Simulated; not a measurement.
# AlN (F-43m): B_Al, q = −1, part 2 of 2

One charge state (−1) of a substitutional impurity in AlN (F-43m), run in a cell of 54 host atoms with 1 Al taken out and 1 B put in.

Plane-wave PAW DFT, r2SCAN; relaxation and single points of a defect supercell at fixed charge in a uniform background.

So far: Starting point; Geometry, r2SCAN.

## (3) Levels and charges at this geometry

Level of this step: plane-wave PAW DFT, r2SCAN; single point of a charged defect supercell on the structure relaxed with r2SCAN; PAW set soft_1.

Defect states can disperse in a cell of this size, so the energy is taken again at a 2×2×2 shifted mesh, on the relaxed structure. This run also reports how far each state near the gap is spread, and the spin density at the nuclei.

The sampling is now a 2×2×2 shifted mesh.

File qm1_M1.point/input.yaml:

```yaml
crystal:
  checkpoint: "../qm1_M1.relax.run"
  host: checkpoint
total_charge: -1
basis:
  ecutwfc: 500
  xc_grid: 2
hamiltonian:
  xc: r2scan
  pseudopotentials: { kind: paw, paw: { folder: soft_1 } }
kpoints:
  mp_grid: { grid: [2, 2, 2], shift: [0.5, 0.5, 0.5] }
magnetization:
  spin_polarized: true
  initial_magnetization: 1
  spin_locking: { lock_magnetization: hard }
scf:
  occupations: { method: fermi_dirac, width: 0.01 }
  max_iter: 60
output:
  forces: true
  eigenvalues: true
  charged_corrections:
    epsilon: 4.64
    static_epsilon: 8.51
    defect_position: [0.333333, 0.666667, 0.666667]
  eigenstates: { localisation: true }
  populations: true
  efg: {}
  band_densities: [{ bands: [v1, v1] }, { bands: [c1, c1] }]
  write_density: true
  write_potential: true
  volumetric_format: npy
checkpoint:
  read: "../qm1_M1.relax.run"
  write: "../qm1_M1.point.run"
  compress: false
  write_wavefunctions: false
  write_every: 100000
```

Command:

```sh
> dft run input.yaml --threads 4 --pin off --max-ram 7536MiB --backend cpu --events-out ev --progress --plain --runs-dir out
```

Numbers of over 12 decimals in the logs are rounded to 6 here.

Output:

```text
[...]
crystal.checkpoint: the structure is that of <dir>, a `relax` run, at its step 9: its result, under r2scan at a charge of -1 e; 54 atoms read, 0 with a starting moment; crystal.structure_sha256 for this input is
[...]
Crystal: 54 atoms, lattice volume = 563.102 Å³
Basis set: ecut = 500 eV, 14331 PW (Γ), exchange–correlation on 144×144×144 points (8 copies of the dense FFT grid, shifted against one another)
Bands: 163, of which v1, the nominal top of the filled ones, is band 109 counted from 1 (108 counted from 0)
Symmetry: 1 space group operations
[...]
k-points: 4 of 8 (time reversal used)
[...]
Stability of the state it starts from, as read at its close in the collinear treatment: not read, because the mixer in use, unlike msr1, does not test its closes by its own steps (another_mixer); its run was given moments
Starting moments: Σ|m| = 1 μB on 54 of 54 sites; this step starts from the density that it was given
[...]
SCF iter  12: F=-24670.081476 eV  HF=-24670.081476 eV  |F-HF|=4.29e-10  |Δ(HF+E_count)|=   4.08e-9  Δρ=4.03e-7 (↑4.03e-7 ↓3.95e-7)  dr2=2.20e-9  dr2_τ=3.06e-11  dr2_m=1.04e-10  M=1.000 μB ∫|m|=1.080 μB  ethr=8.13e-12  ⟨swp⟩=6.2  Hψ=5371  notcnv=0
SCF 1 converged in 12 iterations: F = -24670.081476 eV  dr2 = 2.20e-9
[...]
this state was not tested for a lower state beside it, because the mixer in use, unlike msr1, does not test its closes by its own steps (another_mixer; see scf.mixing.algorithm and scf.lower_state_search)
SCF converged after 12 iterations
Magnetization: 1.0000 μB (109.0000 up, 108.0000 down)
Absolute magnetization: 1.0810 μB (∫|ρ↑−ρ↓|, with the PAW one-centre terms)
[...]
Per-site moments (μB) at R_I (Å): [(0.000907225, 0.779270), (0.000679816, 0.777501), (0.00187214, 0.769312), [... 51 left out ...]
Free energy (F): -24670.081476 eV
[...]
Internal energy: -24670.081476 eV  (E = F + TS)
E sigma→0 (E₀):  -24670.081476 eV
Fermi energy:    10.679903 (↑ 10.812740, ↓ 8.773952) eV
[...]
--- Forces (eV/Å), atoms counted from 1 ---
  atom   1  Al     0.03528662     0.06431164     0.01556315
  atom   2  N     -0.02008661    -0.02928998    -0.01140219
  [... 2 atoms left out ...]
  atom   5  Al    -0.03651774     0.04140758     0.10112010
  [... 7 atoms left out ...]
  atom  13  Al     0.07183491     0.07583740     0.01930161
  [... 4 atoms left out ...]
  atom  18  N     -0.13834133    -0.09378663    -0.05368696
  [... 4 atoms left out ...]
  atom  23  Al    -0.03127816    -0.01481198     0.01939548
  [... 1 atom left out ...]
  atom  25  Al     0.06908621     0.10933969    -0.03934085
  [... 4 atoms left out ...]
  atom  30  N     -0.34012062     0.02898280    -0.07547231
  atom  31  Al     0.06075073     0.04569593     0.03021755
  [... 2 atoms left out ...]
  atom  34  N     -0.03458278    -0.01484612    -0.10448166
  atom  35  B      0.07714164    -0.01727156     0.10236121
  atom  36  N     -0.00224403    -0.00143672    -0.00746552
  [... 18 atoms left out ...]
  max |Σ_I F_I| component: 1.65e-2 eV/Å
--- PAW observables at the nuclei: V_zz in 10²¹ V/m², potentials from the cell's mean, atoms counted from 1 ---
  [... 8 lines on atoms farther from the defect left out ...]
  atom   5  Al V_zz =    +0.446176   η = 0.6017   by run symmetry: allowed
            electrostatic potential = -1230.596358 V   contact ρ = 10108.301005 e/Å³   contact ρ_s (e/Å³): all electrons +0.077085, valence +0.075069
  [... 14 lines on atoms farther from the defect left out ...]
  atom  13  Al V_zz =    +0.658705   η = 0.5241   by run symmetry: allowed
[...]
atom  18  N  V_zz =    +3.244860   η = 0.0648   by run symmetry: allowed
[...]
atom  23  Al V_zz =    +0.466224   η = 0.9135   by run symmetry: allowed
[...]
atom  25  Al V_zz =    +0.949140   η = 0.4873   by run symmetry: allowed
[...]
atom  30  N  V_zz =    +3.398356   η = 0.1579   by run symmetry: allowed
[...]
atom  31  Al V_zz =    +0.686509   η = 0.8276   by run symmetry: allowed
[...]
atom  34  N  V_zz =    +3.340384   η = 0.0141   by run symmetry: allowed
[...]
atom  35  B  V_zz =    +0.353131   η = 0.9743   by run symmetry: allowed
[...]
atom  36  N  V_zz =    +3.248776   η = 0.0620   by run symmetry: allowed
[...]
--- Charged-cell corrections in eV (Makov–Payne, q = -1.000 e, ε = 4.640 of the electrons, 8.510 with the ions) ---
[...]
E_corr1          = +0.542727  (monopole, q²α_M/2εL)
  F Makov-Payne    = n/a  (the rows are of the electrons' constant alone; dft place-levels tells what screens the charge)
[...]
--- Band table (eV; the first three rows and the last of 8) ---
[...]
[... further k-points left out ...]
--- Löwdin populations: 54 sites ---
  site symbol       q [e]    m [muB]
     0     Al      1.9029     0.0098
     1      N      6.0580     0.0020
  [... 2 atoms left out ...]
     4     Al      1.9123     0.0227
  [... 7 atoms left out ...]
    12     Al      1.9099     0.0107
  [... 4 atoms left out ...]
    17      N      5.8588     0.0026
  [... 4 atoms left out ...]
    22     Al      1.9113     0.0208
  [... 1 atom left out ...]
    24     Al      1.9109     0.0115
  [... 4 atoms left out ...]
    29      N      5.8448     0.0344
    30     Al      1.9099     0.0102
  [... 2 atoms left out ...]
    33      N      5.8721     0.0035
    34      B      2.6520     0.0165
    35      N      5.8617     0.0040
  [... 18 atoms left out ...]
  spilling = 0.008309 (of n_electrons = 217.000000)
--- Band densities, each state counted as filled ---
  window                                       electrons  max residual (eV)  cut levels
  bands: [v1, v1]                    1.000000 + 1.000000             3.3e-4           0
  bands: [c1, c1]                    1.000000 + 1.000000             3.8e-4           0
```

The job ended after 2.2 min (4 threads of Arm Neoverse V1, shared host; peak memory 3 GiB).

Under r2SCAN at a 2×2×2 shifted mesh the largest force component on this structure is 0.34 eV/Å, so it isn't at rest in these settings.

From eigenstates.tsv, first k-point; energies on the run's zero. The participation number counts the atoms that a state is spread over, of 54; bands count from 0.

```
spin  band  energy (eV)  occupation  participation  largest share on  share
down   102        6.295        1.00           27.4               N36   0.08
down   103        6.329        1.00           24.2               N30   0.10
down   104        6.402        1.00           26.9               N44   0.08
down   105        6.410        1.00           28.9               N12   0.07
down   106        6.611        1.00           31.3               N54   0.07
down   107        6.629        1.00           26.2               N12   0.09
down   108       11.560        0.00           42.8              Al47   0.06
down   109       11.672        0.00           44.7               N20   0.04
down   110       11.721        0.00           49.3               Al5   0.03
down   111       11.775        0.00           48.2              Al31   0.04
down   112       12.321        0.00           43.2              Al47   0.04
  up   103        6.319        1.00           24.5               N18   0.09
  up   104        6.393        1.00           26.4               N44   0.08
  up   105        6.400        1.00           29.1               N12   0.07
  up   106        6.601        1.00           31.5               N54   0.07
  up   107        6.617        1.00           26.5               N12   0.09
  up   108       10.442        1.00           15.6              Al47   0.13
  up   109       11.623        0.00           44.3              Al21   0.04
  up   110       11.658        0.00           49.7               Al5   0.03
  up   111       11.713        0.00           48.3              Al31   0.04
  up   112       12.043        0.00           46.2              Al21   0.04
  up   113       12.332        0.00           48.0              Al31   0.03
```

Under r2SCAN at the first k-point of a 2×2×2 shifted mesh, the highest filled state is spin up, spread over 16 of 54 atoms, and the lowest empty one, 1.12 eV above it, is spin down, spread over 43 of 54 atoms.

Valence electrons by atom (Löwdin), nearest atoms first, with the excess over far atoms of the same element, which can also hold differences between inequivalent host sites (the log counts sites from 0):

```
atom  distance from the centre (Å)  electrons  excess
 B35                          0.02      2.652       -
 N30                          1.63      5.845  -0.205
 N18                          1.69      5.859  -0.191
 N36                          1.69      5.862  -0.188
 N34                          1.72      5.872  -0.178
Al25                          3.03      1.911  -0.004
 Al5                          3.04      1.912  -0.002
Al23                          3.04      1.911  -0.004
```

The atoms' spheres hold 0.20 of the 1 μB, none over 0.03 μB.

Isotropic hyperfine couplings from the contact spin densities (Fermi contact term with core polarisation, no dipolar part), the largest:

```
atom  isotope  distance from the centre (Å)  contact spin density (e/Å³)  A (MHz)
Al47     27Al                          3.05                        0.203     35.1
Al29     27Al                          3.05                        0.151     26.0
 N30      14N                          1.63                        0.537     25.7
 N42      14N                          4.70                        0.491     23.5
 N24      14N                          4.71                        0.479     22.9
 N46      14N                          3.65                        0.324     15.5
 N28      14N                          3.65                        0.323     15.5
 N40      14N                          5.67                        0.295     14.1
 Al5     27Al                          3.04                       0.0771     13.3
Al23     27Al                          3.04                       0.0613     10.6
```

Spin density in the ac plane at fractional y = 0.667, through the centre, with atoms of Al and B within 0.45 Å of it.

Ten even steps from '_' (-0.78 × 1e-3 e/Å³) to '@' (6.33 × 1e-3 e/Å³), each cell a mean:
```
......::::::::........::::::::::..........::::::::..
........::::::::......::::::::::::......::::::::::::
::......::::::::......::::::::::::::......::::::::::
::::......::----..__..::::::::::::::......::::::::::
..::::..__..==++--__..::::..::::::::..____....::::::
........____++%%##::__::::......::....______....::..
............==%%@@++::::::..........................
......::::::--++**++--::::::::......................
......::::::--====------::::::::........::::::::::..
....::::::::::::::::..::::::::::::......::::::::::::
......::--::::::....__....::::::--::......::::::::::
......::----::::............::::----::......::::::::
::......::::::::......::......::::::::::....::::::::
......__..::::::................::::::..........::::
......____................................__........
........::::--::......::....::........::::::::......
....::----==++==::....----------::....--++==----::..
....::----==++++==::::--==========::::--++++====--::
::....::--====++==::..--============::::--======----
::......::--------..__..--==========::....::--------
::........::----::..____..::--====--::______..::----
::..........::::::......__..::----::::..__......::::
......................::............................
........::............::::::..............::::::....
```
Columns run along a (9.3 Å), rows up along c (9.3 Å). Atoms in or near the plane, at fractional coordinates: Al at (0.01, 0.99), Al at (0.00, 0.33), Al at (0.01, 0.66), Al at (0.33, 0.99), Al at (0.33, 0.34), B at (0.33, 0.67), Al at (0.67, 0.00), Al at (0.66, 0.34), Al at (0.66, 0.66).

Valence density in the ac plane at fractional y = 0.667, through the centre, with atoms of Al and B within 0.45 Å of it. It is the smooth field of the valence electrons, not physical close to the nuclei.

Values in e/Å³, 13 rows by 16 columns, each cell a mean:
```
0.1 0.1 0.2 0.1 0.1 0.1 0.1 0.2 0.1 0.1 0.1 0.1 0.2 0.2 0.1 0.1
0.3 0.5 0.3 0.1 0.1 0.3 0.5 0.3 0.1 0.1 0.2 0.5 0.4 0.2 0.1 0.1
0.4 1.1 1.2 0.5 0.2 0.5 1.2 1.0 0.4 0.1 0.2 0.7 1.1 0.6 0.2 0.1
0.2 0.6 1.1 0.8 0.6 0.6 0.9 1.1 0.6 0.2 0.1 0.3 0.8 0.7 0.4 0.1
0.1 0.2 0.3 0.3 0.4 0.5 0.5 0.3 0.3 0.2 0.1 0.1 0.2 0.2 0.2 0.1
0.3 0.3 0.2 0.1 0.1 0.4 0.7 0.3 0.1 0.1 0.2 0.3 0.3 0.1 0.1 0.1
0.5 1.0 0.6 0.2 0.1 0.4 1.2 1.1 0.4 0.1 0.2 0.7 0.9 0.4 0.1 0.2
0.3 0.9 1.0 0.5 0.2 0.2 0.7 1.1 0.7 0.2 0.2 0.5 1.1 0.9 0.3 0.1
0.1 0.3 0.4 0.3 0.1 0.1 0.2 0.3 0.3 0.2 0.1 0.1 0.3 0.4 0.3 0.1
0.2 0.2 0.1 0.1 0.1 0.2 0.2 0.2 0.1 0.1 0.2 0.2 0.2 0.1 0.1 0.1
0.5 0.7 0.4 0.1 0.1 0.3 0.7 0.5 0.2 0.1 0.2 0.6 0.7 0.3 0.1 0.2
0.4 1.1 1.0 0.4 0.2 0.3 0.9 1.2 0.6 0.2 0.2 0.6 1.2 0.8 0.3 0.2
0.1 0.4 0.6 0.4 0.2 0.1 0.3 0.6 0.5 0.2 0.1 0.2 0.5 0.6 0.4 0.1
```
Columns run along a (9.3 Å), rows up along c (9.3 Å). Atoms in or near the plane, at fractional coordinates: Al at (0.01, 0.99), Al at (0.00, 0.33), Al at (0.01, 0.66), Al at (0.33, 0.99), Al at (0.33, 0.34), B at (0.33, 0.67), Al at (0.67, 0.00), Al at (0.66, 0.34), Al at (0.66, 0.66).

Electrostatic potential energy in the ac plane at fractional y = 0.667, through the centre, with atoms of Al and B within 0.45 Å of it. With pseudopotentials it is smooth inside the atoms' cores, unlike the true potential.

Ten even steps from '_' (-9 eV) to '@' (16 eV), each cell a mean:
```
@@##..--****--..**@@--..++##**::::##%%::::**##++..--
..::__--**##**--..::....==**##**::..::..::**##**++..
--::--++**####**++--::--++**####**==----==**####**++
****++**##########**++****##****####**++**######****
****--..==####**##**::::++****++++****--::******++++
::++--____++==::--++::__..++==....::====..--**--....
--::==--::==::______--::::++--..====::==++++**::..==
@@++::++****==______..++****==..##@@++..++##**--..%%
%%**..--####**::______==####**::--%%##..--**##++::--
::::__--**####**--....==######++::::::..::**####++::
==----++**########**++**########**==----==**######**
##++++**##########**----**########****++++##########
**++::--****++==++**::__::****====****--::++**++++++
--==--..==++......--==::::++==....::====..--++--....
--::====++==..--++--::++****--..++++::--++++++::..++
@@==::++##**::==@@%%::--**##==..##@@**..++##**--::%%
%%**..==####==..++%%--..++##**::::####..::**##++..==
::::__--**##**==........++**##++::....__::**####++::
==::--++**######++==--==**######**++----++**######**
##**++**##########**++++**##########**++**##########
**++::--****++++****==..==****++++****--..++##**++++
--++::..==++::..::==++....++==....::====..--++==....
::::====++==..::==..--++==++--..====..--++++++::..==
@@==::++##++..==@@%%..--**##==..##@@**..==##**--..%%
```
Columns run along a (9.3 Å; values clipped at the 3rd and 97th percentile), rows up along c (9.3 Å). Atoms in or near the plane, at fractional coordinates: Al at (0.01, 0.99), Al at (0.00, 0.33), Al at (0.01, 0.66), Al at (0.33, 0.99), Al at (0.33, 0.34), B at (0.33, 0.67), Al at (0.67, 0.00), Al at (0.66, 0.34), Al at (0.66, 0.66).

From the caveats of place-levels on the r2SCAN run of this state at a 2×2×2 shifted mesh, each cut to its opening words:

- charge −1 (1 μB): it parts from the run at its places by a charge that spreads by about 1.5 Å along one vector (1.3 Å or more is wide), by its potential at epsilon 4.64, taken [...]
- charge −1 (1 μB): a band-filling correction moves a carrier to the host's band edge, which changes its energy by -0.115 eV
- charge −1 (1 μB): its alignment with the host at atomic sites is doubtful: the mean over the far sites moves by -0.1445 eV from their farther parts to their nearer, more than [...]
- charge −1 (1 μB): the host's ions (past the first shell or, of a walk that freed a part, those that it held) aren't shown at rest: they stand up to 0.114 Å off their sites, 1.64 [...]
- charge −1 (1 μB): flagged: stability check not made

## (4) Summary of results

| Property | Result |
| --- | --- |
| charge | −1 |
| total moment | 1.00 μB, locked in the input |
| energy gained in the first finished relaxation of this state as set up | 2.71 eV, from the randomly displaced start |
| largest displacement from the ideal sites | 0.26 Å |
| neighbours of B35 | N 1.62, N 1.68, N 1.69, N 1.75, Al 3.01, Al 3.02, Al 3.02, Al 3.04, Al 3.04, Al 3.05, Al 3.05, Al 3.05, Al 3.05, Al 3.08 Å |
| move of B35 off its site | 0.03 Å |
| highest filled state at the first k-point | spin up, spread over 16 of 54 atoms |
| lowest empty state at the first k-point | 1.12 eV above it, spin down, spread over 43 of 54 atoms |

What this shows: At charge −1 the cell relaxes by 2.71 eV from its start (a figure that depends in part on that start) in its first finished relaxation; after the last one (r2SCAN) atoms stand up to 0.26 Å from the ideal sites; at the first k-point the highest filled state is spread over 16 of 54 atoms and the lowest empty one lies 1.12 eV above it. place-levels (r2SCAN) holds charge −1 at 1 μB, and puts (0/−1) at 4.70 eV (with band filling) above the valence top, with a gap of 3.92 eV. The energy fell by 2.714 eV from the randomly displaced start; against the sites as typed, N30 ends farthest off, by 0.26 Å, once the mean shift is taken out. Against a neutral run at the same places, place-levels reads the difference in charge as wide (1.50 Å where it is widest against the cell, wide from 1.31 Å); the carrier so read can be that of either run. Under r2SCAN at a 2×2×2 shifted mesh, the place-levels run that reads this state adds a band-filling term of -0.12 eV, which it does where it finds carriers beyond a band edge of the host. Under r2SCAN the spin or a carrier reads as spread out; as far as it is, those hyperfine couplings shrink as the cell grows and aren't those of a centre alone. Keep in mind: r2SCAN makes the gap too small and tends to spread out bound carriers; force components of up to 0.34 eV/Å remain in a run at the final settings.

[Logs are printed without paths, hosts, clocks, repeated set-up lines and the standing remarks that a program may print on its own settings, such as how far it seeks lower states.]

[Hosts, paths, dates, database ids (printed as entryN), source tags and the programs' standing remarks are cut or masked in the printed files.]

[A defect's name tells the site on which it was built; relaxed atoms can leave that site.]

[For some hosts the program warned that the k-mesh of the response run may be too coarse for force constants and the static dielectric constant; such warnings are not shown here.]
